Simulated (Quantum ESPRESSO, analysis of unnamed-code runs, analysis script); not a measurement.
# AlP (F-43m):Cd_Al, transition levels from a 54-atom cell (Quantum ESPRESSO)

Aim: transition levels and formation energies of Cd_Al in AlP (F-43m), from a cell of 54 host atoms with 1 Al taken out and 1 Cd put in.

Calculated with Quantum ESPRESSO 7.5; Quantum ESPRESSO plane-wave DFT, PBEsol, GBRV 1.5 PBEsol potentials.

## 1. The structure

The cell holds 54 atoms: 26 Al, 27 P and 1 Cd. Its edges and angles: a = 11.598 Å, b = 11.598 Å, c = 11.598 Å, α = 60.0°, β = 60.0°, γ = 60.0°. It derives from AlP (space group F-43m). Nearest the centre at fractional (0.333, 0.667, 0.667): Cd35 at 0.00 Å, P30 at 2.37 Å, P34 at 2.37 Å, P18 at 2.37 Å, P36 at 2.37 Å, Al53 at 3.87 Å, Al47 at 3.87 Å, Al51 at 3.87 Å.

Coordinates:

```xyz
54
Lattice="0.0000 8.2014 8.2014 8.2014 0.0000 8.2014 8.2014 8.2014 0.0000" Properties=species:S:1:pos:R:3 pbc="T T T"
Al    0.0000    0.0000    0.0000
P     1.3669    1.3669    1.3669
Al    2.7338    2.7338    0.0000
P     4.1007    4.1007    1.3669
Al    5.4676    5.4676    0.0000
P     6.8345    6.8345    1.3669
Al    2.7338    0.0000    2.7338
P     4.1007    1.3669    4.1007
Al    5.4676    2.7338    2.7338
P     6.8345    4.1007    4.1007
Al    8.2014    5.4676    2.7338
P     9.5683    6.8345    4.1007
Al    5.4676    0.0000    5.4676
P     6.8345    1.3669    6.8345
Al    8.2014    2.7338    5.4676
P     9.5683    4.1007    6.8345
Al   10.9352    5.4676    5.4676
P    12.3020    6.8345    6.8345
Al    0.0000    2.7338    2.7338
P     1.3669    4.1007    4.1007
Al    2.7338    5.4676    2.7338
P     4.1007    6.8345    4.1007
Al    5.4676    8.2014    2.7338
P     6.8345    9.5683    4.1007
Al    2.7338    2.7338    5.4676
P     4.1007    4.1007    6.8345
Al    5.4676    5.4676    5.4676
P     6.8345    6.8345    6.8345
Al    8.2014    8.2014    5.4676
P     9.5683    9.5683    6.8345
Al    5.4676    2.7338    8.2014
P     6.8345    4.1007    9.5683
Al    8.2014    5.4676    8.2014
P     9.5683    6.8345    9.5683
Cd   10.9352    8.2014    8.2014
P    12.3020    9.5683    9.5683
Al    0.0000    5.4676    5.4676
P     1.3669    6.8345    6.8345
Al    2.7338    8.2014    5.4676
P     4.1007    9.5683    6.8345
Al    5.4676   10.9352    5.4676
P     6.8345   12.3020    6.8345
Al    2.7338    5.4676    8.2014
P     4.1007    6.8345    9.5683
Al    5.4676    8.2014    8.2014
P     6.8345    9.5683    9.5683
Al    8.2014   10.9352    8.2014
P     9.5683   12.3020    9.5683
Al    5.4676    5.4676   10.9352
P     6.8345    6.8345   12.3020
Al    8.2014    8.2014   10.9352
P     9.5683    9.5683   12.3020
Al   10.9352   10.9352   10.9352
P    12.3020   12.3020   12.3020
```

Known beforehand: the electronic dielectric constant, 8.58, and the static one, 10.80, from a response run on this crystal (DFPT, PBEsol, ph.x of Quantum ESPRESSO) at that run's own cell.

The cell's shortest repeat is 11.6 Å.

## 2. Quantum ESPRESSO: the charge states

Each charge needs its own total energy at its own relaxed structure. These runs start from structures relaxed at a lower cutoff in the same cell. A uniform background keeps charged cells neutral.

Method: Quantum ESPRESSO plane-wave DFT, PBEsol, GBRV 1.5 PBEsol potentials. One state in full; the table below says how the others differ.

pw.in reads:

```
&CONTROL
  calculation = 'relax'
  prefix = 'pwscf'
  outdir = './tmp'
  pseudo_dir = './pseudo'
  tprnfor = .true.
  disk_io = 'low'
  nstep = 70
  forc_conv_thr = 0.00097
  etot_conv_thr = 0.0001
/
&SYSTEM
  ibrav = 0
  nat = 54
  ntyp = 3
  ecutwfc = 40
  ecutrho = 324
  nbnd = 117
  occupations = 'fixed'
  tot_charge = -1
  nosym = .true.
/
&ELECTRONS
  conv_thr = 5d-08
  electron_maxstep = 100
  mixing_beta = 0.5
/
&IONS
  ion_dynamics = 'bfgs'
/
ATOMIC_SPECIES
Al    26.9815 al_pbesol_v1.uspp.F.UPF
P     30.9738 p_pbesol_v1.5.uspp.F.UPF
Cd   112.4140 cd_pbesol_v1.uspp.F.UPF
CELL_PARAMETERS angstrom
   0.0000000000    8.2013631476    8.2013631476
   8.2013631476    0.0000000000    8.2013631476
   8.2013631476    8.2013631476    0.0000000000
ATOMIC_POSITIONS crystal
Al     0.0003789154   -0.0004712598   -0.0005350710
P      0.0835707738    0.0833281258    0.0833152667
[... 2 atom lines left out ...]
Al    -0.0010669268   -0.0017878785    0.6677976842
[... 7 atom lines left out ...]
Al    -0.0011070161    0.6680941975   -0.0021838153
[... 4 atom lines left out ...]
P      0.0718613326    0.7532840617    0.7528933295
[... 2 atom lines left out ...]
Al     0.3344993725   -0.0015993542    0.3321476353
[... 1 atom line left out ...]
Al     0.3344432654   -0.0017014683    0.6681043733
[... 6 atom lines left out ...]
P      0.4212656125    0.4013838116    0.7556102770
Al     0.3340620434    0.6675931798   -0.0005330044
[... 2 atom lines left out ...]
P      0.4208979638    0.7535825285    0.4029054538
Cd     0.3357817017    0.6646374733    0.6663096340
P      0.4206376358    0.7539673886    0.7552738284
[... 14 atom lines left out ...]
Al     0.6656837875    0.6678495672    0.3314930393
[... 1 atom line left out ...]
Al     0.6648920272    0.6679173306    0.6681550605
P      0.7498945461    0.7497247177    0.7497158647
K_POINTS crystal
1
0.25 0.25 0.25 1.0
```

pp_potential.in reads:

```
&INPUTPP
  prefix = 'pwscf'
  outdir = './tmp'
  filplot = 'potential.dat'
  plot_num = 11
/
&PLOT
  nfile = 1
  filepp(1) = 'potential.dat'
  iflag = 3
  output_format = 6
  fileout = 'potential.cube'
/
```

Launch:

```bash
> OMP_NUM_THREADS=1 mpirun -n 4 pw.x -in pw.in > pw.out
> OMP_NUM_THREADS=1 mpirun -n 4 pp.x -in pp_potential.in > pp_potential.out
```

What it wrote:

```text
[shortened: banners, details of potentials and solvers, and blank lines are left out]
     bravais-lattice index     =            0
     lattice parameter (alat)  =      21.9179  a.u.
     unit-cell volume          =    7445.3432 (a.u.)^3
     number of atoms/cell      =           54
     number of atomic types    =            3
     number of electrons       =       226.00
     number of Kohn-Sham states=          117
     kinetic-energy cutoff     =      40.0000  Ry
     charge density cutoff     =     324.0000  Ry
     scf convergence threshold =      5.0E-08
     mixing beta               =       0.5000
     number of iterations used =            8  plain     mixing
     energy convergence thresh.=      1.0E-04
     force convergence thresh. =      9.7E-04
     Exchange-correlation= SLA  PW   PSX  PSC
                           (   1   4  10   8   0   0   0)
     nstep                     =           70
     crystal axes: (cart. coord. in units of alat)
               a(1) = (   0.000000   0.707107   0.707107 )
               a(2) = (   0.707107   0.000000   0.707107 )
               a(3) = (   0.707107   0.707107   0.000000 )
     PseudoPot. # 1 for Al read from file:
     al_pbesol_v1.uspp.F.UPF
     Pseudo is Ultrasoft + core correction, Zval =  3.0
[...]
PseudoPot. # 2 for P  read from file:
     p_pbesol_v1.5.uspp.F.UPF
     Pseudo is Ultrasoft + core correction, Zval =  5.0
[...]
PseudoPot. # 3 for Cd read from file:
     cd_pbesol_v1.uspp.F.UPF
     Pseudo is Ultrasoft + core correction, Zval = 12.0
[...]
atomic species   valence    mass     pseudopotential
[...]
Total force =     0.004453     Total SCF correction =     0.000022
[...]
number of scf cycles    =   8
     number of bfgs steps    =   7
     energy             old  =    -707.0535072491 Ry
     energy             new  =    -707.0535380059 Ry
     CASE: energy            _new < energy            _old
     new trust radius        =       0.0110161624 bohr
[...]
ATOMIC_POSITIONS (crystal)
Al               0.0004073539       -0.0006505653       -0.0005372538
[...]
Self-consistent Calculation
     iteration #  1     ecut=    40.00 Ry     beta= 0.50
     total energy              =    -707.05355659 Ry
     estimated scf accuracy    <       0.00000898 Ry
     iteration #  2     ecut=    40.00 Ry     beta= 0.50
[...]
total energy              =    -707.05355854 Ry
     estimated scf accuracy    <          7.0E-10 Ry
     iteration #  8     ecut=    40.00 Ry     beta= 0.50
[...]
k = 0.1768 0.1768 0.1768 ( 31782 PWs)   bands (ev):
    -6.3933  -5.8122  -5.4730  -5.4725  -5.4508  -5.2642  -5.2638  -5.2396
[...]
highest occupied, lowest unoccupied level (ev):     5.2926    7.0854
!    total energy              =    -707.05355854 Ry
     estimated scf accuracy    <          5.9E-11 Ry
[...]
convergence has been achieved in   8 iterations
     Forces acting on atoms (cartesian axes, Ry/au):
     atom    1 type  1   force =     0.00019869   -0.00000406    0.00000031
[...]
Total force =     0.003990     Total SCF correction =     0.000018
[...]
bfgs converged in   9 scf cycles and   8 bfgs steps
[...]
End of BFGS Geometry Optimization
     Final energy             =    -707.0535585360 Ry
[...]
ATOMIC_POSITIONS (crystal)
Al               0.0004073539       -0.0006505653       -0.0005372538
[...]
JOB DONE.
```

The job ended after 13 min (4 MPI ranks of Arm Neoverse V1, shared host; peak memory 3.7 GiB; 53 min of CPU time).

The runs, on 4 MPI ranks of Arm Neoverse V1, shared host:

```csv
charge,moment held (μB),k-points,occupations,outcome,force calls,largest force component (eV/Å),time
−1,no spin,"one point at (¼, ¼, ¼)",fixed,converged,9,0.023,13 min
−1,no spin,2×2×2 shifted by half a step,fixed,converged,1,0.095,5.8 min
0,1,"one point at (¼, ¼, ¼)",fixed,converged,2,0.022,6.3 min
0,1,2×2×2 shifted by half a step,fixed,converged,1,0.19,14 min
```

## 3. Corrections and levels

A charged cell interacts with its periodic copies and the background. The energy of a point charge, screened by the host's static dielectric constant, removes the leading part. The potential at far atoms (Gaussian weight of 0.7 Å), less the host's and less the model's, gives a shift, which enters times the charge.

The host is the defect-free supercell at the same k-points; band edges come from the unit cell, dense mesh. Chemical potentials: Al (fcc), Cd (hcp) and P (black phosphorus), in the same program.

Quantum ESPRESSO, by state, in eV:

```
charge  moment (μB)  energy over the host, electrons at the valence top  point-charge term  shift at far sites  its spread  correction
    −1            0                                            -1464.59              0.186               0.122       0.022       0.064
     0            1                                            -1464.79              0.000               0.070       0.014       0.000
```

Potentials at atomic sites for charge −1, some of the atoms:

| atom | distance from the model charge, at the starting site (Å) | potential less the host's (eV) | point-charge model (eV) |
| --- | --- | --- | --- |
| P18 | 2.478 | 0.329 | 0.181 |
| P36 | 2.512 | 0.283 | 0.174 |
| Al13 | 3.865 | 0.138 | 0.011 |
| Al53 | 3.869 | 0.125 | 0.011 |
| Al17 | 3.873 | 0.132 | 0.011 |
| Al29 | 3.876 | 0.132 | 0.010 |
| P46 | 4.528 | 0.082 | -0.027 |
| P14 | 4.529 | 0.077 | -0.027 |
| P48 | 4.531 | 0.077 | -0.027 |
| P16 | 4.533 | 0.073 | -0.028 |
| Al43 | 5.459 | 0.029 | -0.062 |
| Al3 | 5.460 | 0.029 | -0.062 |
| P32 | 5.954 | 0.097 | -0.052 |
| P54 | 5.956 | 0.096 | -0.052 |
| Al19 | 6.690 | 0.059 | -0.063 |
| Al11 | 6.694 | 0.032 | -0.063 |
| P10 | 7.100 | 0.036 | -0.065 |
| P2 | 7.102 | 0.035 | -0.077 |

Levels between the charges obtained, the lowest state of each, in eV from the valence top:

```csv
level,corrected,uncorrected
(0/−1),0.269,0.205
```

Limit set by the element alone; other compounds of these elements are not counted. Chemical potentials from the elements' reference states: Al 0.00 eV, P -1.14 eV, Cd 0.00 eV. Formation energy by charge state (Al-rich; gap 1.45 eV):

```csv
charge,at valence top (eV),at conduction bottom (eV),correction included (eV)
0,2.18,2.18,0.00
−1,2.45,1.00,0.06
```

```json
{"Fermi level (eV)": "0.00", "lowest formation energy (eV)": "2.18"}
{"Fermi level (eV)": "0.13", "lowest formation energy (eV)": "2.18"}
{"Fermi level (eV)": "0.26", "lowest formation energy (eV)": "2.18"}
{"Fermi level (eV)": "0.40", "lowest formation energy (eV)": "2.06"}
{"Fermi level (eV)": "0.53", "lowest formation energy (eV)": "1.92"}
{"Fermi level (eV)": "0.66", "lowest formation energy (eV)": "1.79"}
{"Fermi level (eV)": "0.79", "lowest formation energy (eV)": "1.66"}
{"Fermi level (eV)": "0.92", "lowest formation energy (eV)": "1.53"}
{"Fermi level (eV)": "1.05", "lowest formation energy (eV)": "1.40"}
{"Fermi level (eV)": "1.19", "lowest formation energy (eV)": "1.26"}
{"Fermi level (eV)": "1.32", "lowest formation energy (eV)": "1.13"}
{"Fermi level (eV)": "1.45", "lowest formation energy (eV)": "1.00"}
```

Limit set by the element alone; other compounds of these elements are not counted. Chemical potentials from the elements' reference states: P 0.00 eV, Al -1.14 eV, Cd 0.00 eV. Formation energy by charge state (P-rich; gap 1.45 eV):

| charge | at valence top (eV) | at conduction bottom (eV) | correction included (eV) |
| --- | --- | --- | --- |
| 0 | 1.04 | 1.04 | 0.00 |
| −1 | 1.31 | -0.14 | 0.06 |

```tsv
Fermi level (eV)	lowest formation energy (eV)
0.00	1.04
0.13	1.04
0.26	1.04
0.40	0.91
0.53	0.78
0.66	0.65
0.79	0.52
0.92	0.39
1.05	0.25
1.19	0.12
1.32	-0.01
1.45	-0.14
```

## 4. Results

| Property | Result |
| --- | --- |
| gap of the host | 1.45 eV |
| formation energy at charge minus 1, Fermi level at the valence top, the exchanged atoms from their elements | 2.45 eV |

**Reading.** With Quantum ESPRESSO, Cd_Al has (0/−1) at 0.27 eV from the valence top, in doubt (see the remarks), in a gap of 1.45 eV (charges −1 to 0 were run). The largest correction, 0.064 eV at charge −1, is 0.186 eV from the point charge and -0.122 eV from the shift. (0/−1) stands at 0.27 eV corrected and at 0.13 eV with the shift of the neutral cell alone; the second value is within 0.25 eV of a band edge or past it. The correction assumes a bound carrier. At charge 0 the lowest empty level stands within 0.1 eV of the host's valence top or under it, so that hole isn't clearly bound. At the relaxations' single k-point the defect-free supercell missed the unit cell's energy by 0.09 eV an atom, so the energies were taken again on a 2×2×2 mesh, where forces reach 0.19 eV/Å: the structures are not quite minima there. Under P-rich conditions the lowest formation energy of the charges run is negative for Fermi levels from 1.31 to 1.45 eV. The foreign element is taken from its own standard phase; compounds that it forms with the host's elements would lower its chemical potential, for oxides and fluorides by several eV, and raise these energies as much. What this leaves open: PBEsol makes the gap too small and tends to spread out bound carriers; spin–orbit coupling, which can matter with heavy atoms, is left out; force components of up to 0.19 eV/Å remain in a run at the final settings.

[Logs are printed without paths, hosts, clocks, repeated set-up lines and the standing remarks that a program may print on its own settings, such as how far it seeks lower states.]

[Hosts, paths, dates, database ids (printed as entryN), source tags and the programs' standing remarks are cut or masked in the printed files.]

[Where a table of states has a column of steps, it counts the stored structures, which are thinned; the runs took as many ionic steps or more.]

[For some hosts the program warned that the k-mesh of the response run may be too coarse for force constants and the static dielectric constant; such warnings are not shown here.]
